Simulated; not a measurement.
System: SmB2 (P6/mmm), space group P6/mmm.

The structure is hexagonal, space group P6/mmm (No. 191). Conventional cell: a = 3.209 Å, b = 3.209 Å, c = 4.086 Å, α = 90.00°, β = 90.00°, γ = 120.00°. Nearest to Sm lie 12 B at 2.76 Å. Nearest to B lie 3 B at 1.85 Å and 6 Sm at 2.76 Å. Farther neighbours are not listed.

```yaml
crystal:
  lattice:
    - [3.20948, 0.00000, 0.00000]
    - [-1.60474, 2.77950, 0.00000]
    - [0.00000, 0.00000, 4.08612]
  atoms:
    - { symbol: Sm, position: [0.00000, 0.00000, 0.00000] }
    - { symbol: B, position: [0.33333, 0.66667, 0.50000] }
    - { symbol: B, position: [0.66667, 0.33333, 0.50000] }
```

Computed with an electronic-structure code: DFT PBEsol, scalar-relativistic, plane waves, PAW. Settings: cutoff 420 eV, 15×15×12 k-mesh, 3×3×4 q-mesh, Gaussian occupations, smearing width 0.15 eV, collinear spin, starting moments 5.91 0 0 μB. The run is spin-polarised. The ferromagnetic order comes from parallel starting moments and need not be the ground state. With no gap, or one that is small against the smearing, the frequencies hang on the k mesh and the smearing, most of all near Kohn anomalies. The 4f shell is treated without a U, so valence and screening may be off. Spin-orbit coupling is left out, which can matter for the heavy elements here.

Phonopy on the run's constants, 21x21x13 mesh, Gaussian sigma 4.9 cm-1. Interpolated from a 3×3×4 q mesh.

In doubt: a part-filled 4f shell, where there is one, can sit in one of many states, so energies may not be the lowest and differences between runs may mislead; derivatives with an open 4f shell can jump between states, which bears on forces and vibrations.

**Question.** Predict the partial phonon density of states against wavenumber.

The top quarter of the spectrum is 100 % motion of B, the lightest element. Distinct peaks of the partial phonon density of states (B) stand at 415, 580 and 636 cm⁻¹; the one at 580 cm⁻¹ is strongest.

The partial phonon density of states has structure finer than the step of the table below, so its rows give means over 20 cm⁻¹, whole bins alone (the curve runs from -10 to 680 cm⁻¹). Peaks (cm⁻¹: height): B 415.2: 0.0180, 580.1: 0.0606, 636.5: 0.0257; Sm 107.2: 0.0617.

The partial phonon density of states by wavenumber; means over each step; values in 1/cm⁻¹/cell:

| wavenumber (cm⁻¹) | B | Sm |
| --- | --- | --- |
| 0 | 2.8e-6 | 2.9e-5 |
| 20 | 4.4e-5 | 3.6e-4 |
| 40 | 1.7e-4 | 0.00162 |
| 60 | 4.4e-4 | 0.00596 |
| 80 | 0.00108 | 0.0234 |
| 100 | 0.00107 | 0.0536 |
| 120 | 5.5e-4 | 0.0468 |
| 140 | 1.2e-4 | 0.0143 |
| 160 | 1.6e-6 | 4.2e-4 |
| 180 | 0 | 0 |
| 200 | 0 | 0 |
| 220 | 0 | 0 |
| 240 | 1.0e-6 | 0 |
| 260 | 4.9e-4 | 1.6e-5 |
| 280 | 0.00238 | 1.5e-4 |
| 300 | 0.00324 | 1.7e-4 |
| 320 | 0.00513 | 2.8e-4 |
| 340 | 0.00902 | 4.2e-4 |
| 360 | 0.0143 | 5.8e-4 |
| 380 | 0.0125 | 4.6e-4 |
| 400 | 0.0143 | 4.0e-4 |
| 420 | 0.0171 | 3.2e-4 |
| 440 | 0.0159 | 1.2e-4 |
| 460 | 0.0100 | 4.9e-5 |
| 480 | 0.0109 | 4.8e-5 |
| 500 | 0.0179 | 4.8e-5 |
| 520 | 0.0168 | 4.4e-5 |
| 540 | 0.0218 | 6.9e-5 |
| 560 | 0.0312 | 9.7e-5 |
| 580 | 0.0463 | 1.6e-4 |
| 600 | 0.0103 | 2.1e-5 |
| 620 | 0.0143 | 1.9e-5 |
| 640 | 0.0207 | 2.5e-5 |
| 660 | 0.00201 | 9.8e-7 |

The run (DFPT phonons, PBEsol, spin-polarised, SmB2, 3 atoms, k-mesh 15×15×12, cutoff 420 eV, q-mesh 3×3×4) took 16 min on 4 threads of Arm Neoverse V1, shared host.

[Logs are printed without paths, hosts, clocks, repeated set-up lines and the standing remarks that a program may print on its own settings, such as how far it seeks lower states.]

[Hosts, paths, dates, database ids (printed as entryN), source tags and the programs' standing remarks are cut or masked in the printed files.]
